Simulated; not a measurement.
## Formation energy and levels of the substitutional impurity Te_Ta in LiTaO3 (R3c)

Wanted: the transition levels of a substitutional impurity in LiTaO3 (R3c), from a cell of 80 host atoms with 1 Ta taken out and 1 Te put in.

Method: place-levels on PBEsol runs: charge-transition levels and formation energies with image-charge correction and potential alignment at the atomic sites.

## Step 1: Starting point

The cell holds 80 atoms: 16 Li, 1 Te, 15 Ta and 48 O. Its edges and angles: a = 10.934 Å, b = 10.934 Å, c = 10.934 Å, α = 56.1°, β = 56.1°, γ = 56.1°. It derives from LiTaO3 (space group R3c). Nearest the centre at fractional (0.500, 0.500, 0.500): Te3 at 0.00 Å, O68 at 1.92 Å, O56 at 1.92 Å, O37 at 1.92 Å, O30 at 2.06 Å, O49 at 2.06 Å, O15 at 2.06 Å, Li2 at 2.99 Å.

Coordinates:

```xyz
80
Lattice="5.1392 2.9671 9.1830 -5.1392 2.9671 9.1830 0.0000 -5.9342 9.1830" Properties=species:S:1:pos:R:3 pbc="T T T"
Li    0.0000    0.0000    3.8900
Li    0.0000    0.0000   10.7772
Te    0.0000    0.0000   13.7634
Ta    0.0000    0.0000    6.8761
O     0.6359    1.5305    7.8359
O    -0.9262    1.2690    5.5401
O     1.5621    0.1676    5.5401
O    -0.6359   -1.4367    5.5401
O    -1.6434   -0.2145    7.8359
O     1.0075   -1.3160    7.8359
Li    0.0000   -2.9671    8.4815
Li    0.0000   -2.9671   15.3687
Ta    0.0000   -2.9671   18.3549
Ta    0.0000   -2.9671   11.4676
O     0.6359   -1.4367   12.4274
O    -0.9262   -1.6981   10.1316
O     1.5621   -2.7995   10.1316
O    -0.6359   -4.4038   10.1316
O    -1.6434   -3.1816   12.4274
O     1.0075   -4.2831   12.4274
Li   -2.5696    1.4836    8.4815
Li   -2.5696    1.4836   15.3687
Ta   -2.5696    1.4836   18.3549
Ta   -2.5696    1.4836   11.4676
O    -1.9337    3.0140   12.4274
O    -3.4958    2.7526   10.1316
O    -1.0075    1.6512   10.1316
O    -3.2055    0.0469   10.1316
O    -4.2130    1.2690   12.4274
O    -1.5621    0.1676   12.4274
Li   -2.5696   -1.4836   13.0730
Li   -2.5696   -1.4836   19.9602
Ta   -2.5696   -1.4836   22.9464
Ta   -2.5696   -1.4836   16.0591
O    -1.9337    0.0469   17.0189
O    -3.4958   -0.2145   14.7231
O    -1.0075   -1.3160   14.7231
O    -3.2055   -2.9202   14.7231
O    -4.2130   -1.6981   17.0189
O    -1.5621   -2.7995   17.0189
Li    2.5696    1.4836    8.4815
Li    2.5696    1.4836   15.3687
Ta    2.5696    1.4836   18.3549
Ta    2.5696    1.4836   11.4676
O     3.2055    3.0140   12.4274
O     1.6434    2.7526   10.1316
O     4.1317    1.6512   10.1316
O     1.9337    0.0469   10.1316
O     0.9262    1.2690   12.4274
O     3.5771    0.1676   12.4274
Li    2.5696   -1.4836   13.0730
Li    2.5696   -1.4836   19.9602
Ta    2.5696   -1.4836   22.9464
Ta    2.5696   -1.4836   16.0591
O     3.2055    0.0469   17.0189
O     1.6434   -0.2145   14.7231
O     4.1317   -1.3160   14.7231
O     1.9337   -2.9202   14.7231
O     0.9262   -1.6981   17.0189
O     3.5771   -2.7995   17.0189
Li    0.0000    2.9671   13.0730
Li    0.0000    2.9671   19.9602
Ta    0.0000    2.9671   22.9464
Ta    0.0000    2.9671   16.0591
O     0.6359    4.4976   17.0189
O    -0.9262    4.2362   14.7231
O     1.5621    3.1347   14.7231
O    -0.6359    1.5305   14.7231
O    -1.6434    2.7526   17.0189
O     1.0075    1.6512   17.0189
Li    0.0000    0.0000   17.6645
Li    0.0000    0.0000   24.5517
Ta    0.0000    0.0000   27.5379
Ta    0.0000    0.0000   20.6506
O     0.6359    1.5305   21.6104
O    -0.9262    1.2690   19.3146
O     1.5621    0.1676   19.3146
O    -0.6359   -1.4367   19.3146
O    -1.6434   -0.2145   21.6104
O     1.0075   -1.3160   21.6104
```

Known beforehand: the electronic dielectric constant, (5.06, 5.06, 5.17), and the static one, (42.66, 42.66, 37.55), from a response run on this crystal (DFPT, PBEsol) at that run's own cell.

The cell's shortest repeat is 10.3 Å.

## Step 2: What was run first

Levels follow from differences of total energies between charge states, each relaxed by itself.

Each atom starts 0.05 Å or so off its site in a random direction: a symmetric start keeps its symmetry, and would miss off-centre moves and Jahn–Teller distortions. Forces are taken at one point at (¼, ¼, ¼). The cell holds 1 electron more than the neutral one, with a uniform background that keeps it neutral on the whole.

The sampling was tested on the host first: at the k-points planned (1x1x1 shifted 0.25 0.25 0.25) its energy lies 0.002 eV an atom from the dense-mesh value, under the bound of 0.02 eV set for this test; that bounds the host's error, not the defect's.

One state's input; the others differ in charge, spin, start and seed, and in occupations where the table says so.

The input, qm1.relax/input.yaml:

```yaml
crystal:
  lattice:
    - [2.56960308, 1.48356101, 4.59149847]
    - [-2.56960308, 1.48356101, 4.59149847]
    - [0.0, -2.96712207, 4.59149845]
  atoms:
    - { symbol: Li, position: [0.28240328, 0.28240328, 0.28240328] }
    - { symbol: Li, position: [0.78240328, 0.78240328, 0.78240328] }
    - { symbol: Ta, position: [0.99919127, 0.99919127, 0.99919127] }
    - { symbol: Ta, position: [0.49919127, 0.49919127, 0.49919127] }
    - { symbol: O, position: [0.86454189, 0.61706691, 0.22499564] }
    - { symbol: O, position: [0.36454189, 0.72499564, 0.11706691] }
    - { symbol: O, position: [0.72499564, 0.11706691, 0.36454189] }
    - { symbol: O, position: [0.11706691, 0.36454189, 0.72499564] }
    - { symbol: O, position: [0.22499564, 0.86454189, 0.61706691] }
    - { symbol: O, position: [0.61706691, 0.22499564, 0.86454189] }
  supercell: [2, 2, 2]
  defects: [{ substitution: { at: 2, symbol: Te } }]
total_charge: -1
basis:
  ecutwfc: 420
  xc_grid: 2
hamiltonian:
  xc: pbesol
kpoints:
  mp_grid: { grid: [1, 1, 1], shift: [0.25, 0.25, 0.25] }
scf:
  occupations: { method: fixed }
  max_iter: 80
output:
  forces: true
  charged_corrections:
    epsilon: [5.06, 5.06, 5.17]
    static_epsilon: [42.66, 42.66, 37.55]
relax:
  f_tol: 0.02
  max_steps: 80
  random_displacement: { amplitude: 0.05, seed: 5653 }
checkpoint:
  write: "../qm1.relax.run"
  compress: false
  write_wavefunctions: true
  write_every: 100000
```

Run with:

```bash
$ dft run input.yaml --threads 4 --pin off --max-ram 7536MiB --backend cpu --events-out ev --progress --plain --runs-dir out
```

The relaxed structure is kept and the sampling changed to a 2×2×2 shifted mesh.

The run of this state that the levels use, under PBEsol:

The input, qm1.point/input.yaml:

```yaml
crystal:
  checkpoint: "../qm1.relax.run"
  host: checkpoint
total_charge: -1
basis:
  ecutwfc: 420
  xc_grid: 2
hamiltonian:
  xc: pbesol
kpoints:
  mp_grid: { grid: [2, 2, 2], shift: [0.5, 0.5, 0.5] }
scf:
  occupations: { method: fermi_dirac, width: 0.01 }
  max_iter: 80
output:
  forces: true
  eigenvalues: true
  charged_corrections:
    epsilon: [5.06, 5.06, 5.17]
    static_epsilon: [42.66, 42.66, 37.55]
    defect_position: [0.499596, 0.499596, 0.499596]
  eigenstates: { localisation: true }
  populations: true
  band_densities: [{ bands: [v1, v1] }, { bands: [c1, c1] }]
  write_density: true
  write_potential: true
  volumetric_format: npy
checkpoint:
  read: "../qm1.relax.run"
  write: "../qm1.point.run"
  compress: false
  write_wavefunctions: false
  write_every: 100000
```

Relaxations under PBEsol at one point at (¼, ¼, ¼); times on 4 threads of Arm Neoverse V1, shared host:

```csv
charge,moment (μB),occupations,outcome,steps,largest displacement against the far atoms (Å),time
−1,0,fixed,converged,10,0.18,2.6 min
0,1,fixed,converged,7,0.09,3.5 min
```

Single points under PBEsol at a 2×2×2 shifted mesh; times on 4 threads of Arm Neoverse V1, shared host:

```csv
charge,moment (μB),occupations,outcome,time
−1,0,fermi-dirac,converged,1.9 min
0,1,fermi-dirac,converged,4 min
```

Distances (Å) from Te3 to the nearest atoms after relaxation with PBEsol:

```csv
charge,moment (μB),1.,2.,3.,4.,5.,6.
−1,0,O 2.03,O 2.04,O 2.04,O 2.24,O 2.24,O 2.25
0,1,O 1.99,O 1.99,O 1.99,O 2.10,O 2.10,O 2.10
```

## Step 3: place-levels, PBEsol

A charged cell interacts with its images and the background, and its potential has another zero than the host's. place-levels removes the first by a point-charge model, screened by the static dielectric constant since the ions have relaxed around the charge, and the second by comparing potentials at atoms far from the defect.

The host is a run of the defect-free crystal in the same cutoffs, grids and k-points, so that basis and sampling errors cancel in part in the differences. Its band edges come from a run of the primitive cell that searches the zone for them. Chemical potentials are energies per atom of Ta (bcc) and Te (trigonal tellurium), run with the same functional and cutoff.

The input, levels.point.yaml:

```yaml
host:
  run: host.point.run
  levels_from: { run: edges.point.run }
states: [qm1.point.run, q0_M1.point.run]
geometry_from:
  qm1.point.run: qm1.relax.run
  q0_M1.point.run: q0_M1.relax.run
  host.point.run: host.relax.run
chemical_potentials:
  Ta:
    energy: -9806.494772
    dataset: "<sha256 of the dataset>"
  Te:
    energy: -6901.512744
    dataset: <sha256 of the dataset>
epsilon: [5.06, 5.06, 5.17]
static_epsilon: [42.66, 42.66, 37.55]
vertical:
  - { from: qm1.point.run, to: qm1.point_neutral.run }
```

Run with:

```bash
$ dft place-levels levels.point.yaml -- --threads 4 --pin off --max-ram 7536MiB
```

Numbers of over 12 decimals in the logs are rounded to 6 here.

The log of the run:

```text
[... repeated set-up lines and file paths are left out, and long positions are rounded to six places ...]
(0/-1) 2.093 eV above the valence edge, 1.759 eV under the conduction edge
formation energy of charge 0: +7.556 eV with the Fermi level at the valence edge
formation energy of charge -1: +9.649 eV with the Fermi level at the valence edge
vertical -1 to 0: no energy, since no alignment is typed
  the change from vertical[0].from (qm1.point.run) to vertical[0].to (qm1.point_neutral.run): by its potential at epsilon [5.06, 5.06, 5.17] it stands at 0.497 0.497 0.498, with an rms radius of about 2.8 Å (1.6 1.6 1.6 Å across the planes of the cell's [...]
  edges by pbesol of host.levels_from (edges.point.run), its mesh sampled to repeats of 35.97 Å (the valence edge +0.008 eV and the conduction edge -0.152 eV from those of the host's own run), gap 3.852 eV; the host is sampled to repeats of 20.56 Å
  the defect's cells are sampled to repeats of 20.56 Å, like sampling
  charge 0: +0.000 eV for its dipole among its images, +0.030 omitted
  charge -1: -184248.4138 eV with its correction of +0.017 eV, at epsilon [42.66, 42.66, 37.55], aligned at sites: +0.0371 eV, mean over 29 atomic sites at or beyond 5.14 Å from the host's site at [0.5000, 0.5000, 0.5000] by the defect at [0.4996, 0.4996, [...]
  of states[0] (qm1.point.run): it parts from the run at its places by a charge that spreads by about 1.6 Å along one vector (1.5 Å or more is wide), by its potential at epsilon [5.06, 5.06, 5.17], taken for that of held ions (one typed too small widens it), [...]
  of vertical[0].from (qm1.point.run): its displacements don't fall off away from the defect: farther atoms stand 0.035 Å off the host's places. [...]
  of vertical[0].to (qm1.point_neutral.run): its displacements don't fall off away from the defect: farther atoms stand 0.035 Å off the host's places. [...]
```

Elapsed: 0.26 s, on 4 threads of Arm Neoverse V1, shared host.

Levels between the charges placed, in eV above the valence top:

```csv
,gap (eV),(0/−1)
PBEsol,3.85,2.09
```

Corrections by state:

```csv
charge,moment (μB),image terms and alignment (eV),band filling (eV),ε used,"over the lowest of its charge, as the program ranks them, band filling apart (eV)"
0,1.0,0.000,-,-,0.000
−1,0.0,0.017,-,"principal values (37.55, 42.66, 42.66)",0.000
```

The charged structures listed were also run neutral, and place-levels reads from each pair, by the potential or the spins, how wide the charge is by which they differ; that can be the carrier of either run.

```csv
charge,rms radius (Å),spread where it is widest against the cell (Å),wide from (Å),reading
−1,2.8,1.63,1.47,wide
```

The neutral runs of these pairs need not share the spin of the lowest neutral state, and very wide values only mean spread over the cell.

From the program's caveats on the states, each cut to its opening words:

- charge −1: it parts from the run at its places by a charge that spreads by about 1.6 Å along one vector (1.5 Å or more is wide), by its potential at epsilon [5.06, 5.06, [...]
- charge −1: its displacements don't fall off away from the defect: farther atoms stand 0.035 Å off the host's places

Chemical potentials of the elements' reference phases, run alike. Formation energies (elemental references), with the Fermi level at the valence top and at the conduction bottom (gap 3.85 eV):

```csv
charge,at valence top (eV),at conduction bottom (eV),correction included (eV)
0,7.56,7.56,0.00
−1,9.65,5.80,0.02
```

(Fermi level (eV), lowest formation energy (eV)): (0.00, 7.56), (0.35, 7.56), (0.70, 7.56), (1.05, 7.56), (1.40, 7.56), (1.75, 7.56), (2.10, 7.55), (2.45, 7.20), (2.80, 6.85), (3.15, 6.50), (3.50, 6.15), (3.85, 5.80)

## Step 4: The same at the relaxations' own k-points

The relaxations' own energies give the levels at their sampling, for comparison.

The input, levels.relax_mesh.yaml:

```yaml
host:
  run: host.relax.run
  levels_from: { run: edges.relax.run }
states: [qm1.relax.run, q0_M1.relax.run]
chemical_potentials:
  Ta:
    energy: -9806.494772
    dataset: "<sha256 of the dataset>"
  Te:
    energy: -6901.512744
    dataset: <sha256 of the dataset>
```

Run with:

```bash
$ dft place-levels levels.relax_mesh.yaml -- --threads 4 --pin off --max-ram 7536MiB
```

The log of the run:

```text
(0/-1) 2.074 eV above the valence edge, 1.778 eV under the conduction edge
formation energy of charge 0: +7.547 eV with the Fermi level at the valence edge
formation energy of charge -1: +9.622 eV with the Fermi level at the valence edge
  edges by pbesol of host.levels_from (edges.relax.run), its mesh sampled to repeats of 35.97 Å (the valence edge +0.003 eV and the conduction edge -0.172 eV from those of the host's own run), gap 3.852 eV; the host is sampled to repeats of 10.28 Å
[... the lines on each state left out ...]
```

It took 0.12 s on 4 threads.

Levels between neighbouring charges, in eV above the valence top:

```csv
,gap (eV),(0/−1)
"one point at (¼, ¼, ¼)",3.85,2.07
a 2×2×2 shifted mesh,3.85,2.09
```

Going from one point at (¼, ¼, ¼) to a 2×2×2 shifted mesh moves the levels that carry no band-filling term by up to 0.02 eV and formation energies against the elements by up to 0.03 eV.

## Step 5: A changed set-up

The levels are placed again with one choice changed, to see how much they rest on it.

levels.try0.yaml is levels.point.yaml with these lines changed:

```diff
-epsilon: [5.06, 5.06, 5.17]
-static_epsilon: [42.66, 42.66, 37.55]
+epsilon: 6.78
+static_epsilon: 54.38
```

Run with:

```bash
$ dft place-levels levels.try0.yaml -- --threads 4 --pin off --max-ram 7536MiB
```

The log of the run:

```text
(0/-1) 1.994 eV above the valence edge, 1.858 eV under the conduction edge
formation energy of charge 0: +7.647 eV with the Fermi level at the valence edge
formation energy of charge -1: +9.641 eV with the Fermi level at the valence edge
vertical -1 to 0: no energy, since no alignment is typed
[...]
[... the lines on each state left out ...]
```

Wall time 0.25 s (4 threads of Arm Neoverse V1, shared host).

The change: single dielectric constants in place of the tensors, a third over their means.

Levels in eV above the valence top; the changed ones are not the defect's:

```csv
,gap (eV),(0/−1)
changed,3.85,1.99
as set up,3.85,2.09
```

The largest shift is 0.10 eV.

## Step 6: What came out

* gap of the host: 3.85 eV (PBEsol)
* level (0/minus 1): 2.09 eV above the valence top
* lowest of the charges placed, just above the valence top (0.02 eV): 0
* lowest of the charges placed, just below the conduction bottom (0.02 eV): −1
* lowest formation energy at mid-gap of the charges run, elemental references: 7.56 eV

In words: Of the charges placed (−1 and 0), the lowest changes at 2.09 eV (0/−1) above the valence top, in a gap of 3.85 eV. Charges above 0 and below −1 were not placed, so these runs say nothing of levels that involve them. States placed: 0 at 1 μB; −1 at 0 μB. Other spin states or structures, where not listed, weren't placed. Te is taken at its element; compounds, which aren't counted here, bound the chemical potentials and would shift these formation energies. Going from one point at (¼, ¼, ¼) to a 2×2×2 shifted mesh moves the levels that carry no band-filling term by up to 0.02 eV and formation energies against the elements by up to 0.03 eV. Keep in mind: PBEsol makes the gap too small and tends to spread out bound carriers; where a gas molecule sets a chemical potential or the host's formation energy, its binding is uncorrected; spin–orbit coupling, which can matter with heavy atoms, is left out; force components of up to 0.14 eV/Å remain in a run at the final settings.

[Logs are printed without paths, hosts, clocks, repeated set-up lines and the standing remarks that a program may print on its own settings, such as how far it seeks lower states.]

[Hosts, paths, dates, database ids (printed as entryN), source tags and the programs' standing remarks are cut or masked in the printed files.]

[Where a table of states has a column of steps, it counts the stored structures, which are thinned; the runs took as many ionic steps or more.]

[A defect's name tells the site on which it was built; relaxed atoms can leave that site.]

[For some hosts the program warned that the k-mesh of the response run may be too coarse for force constants and the static dielectric constant; such warnings are not shown here.]
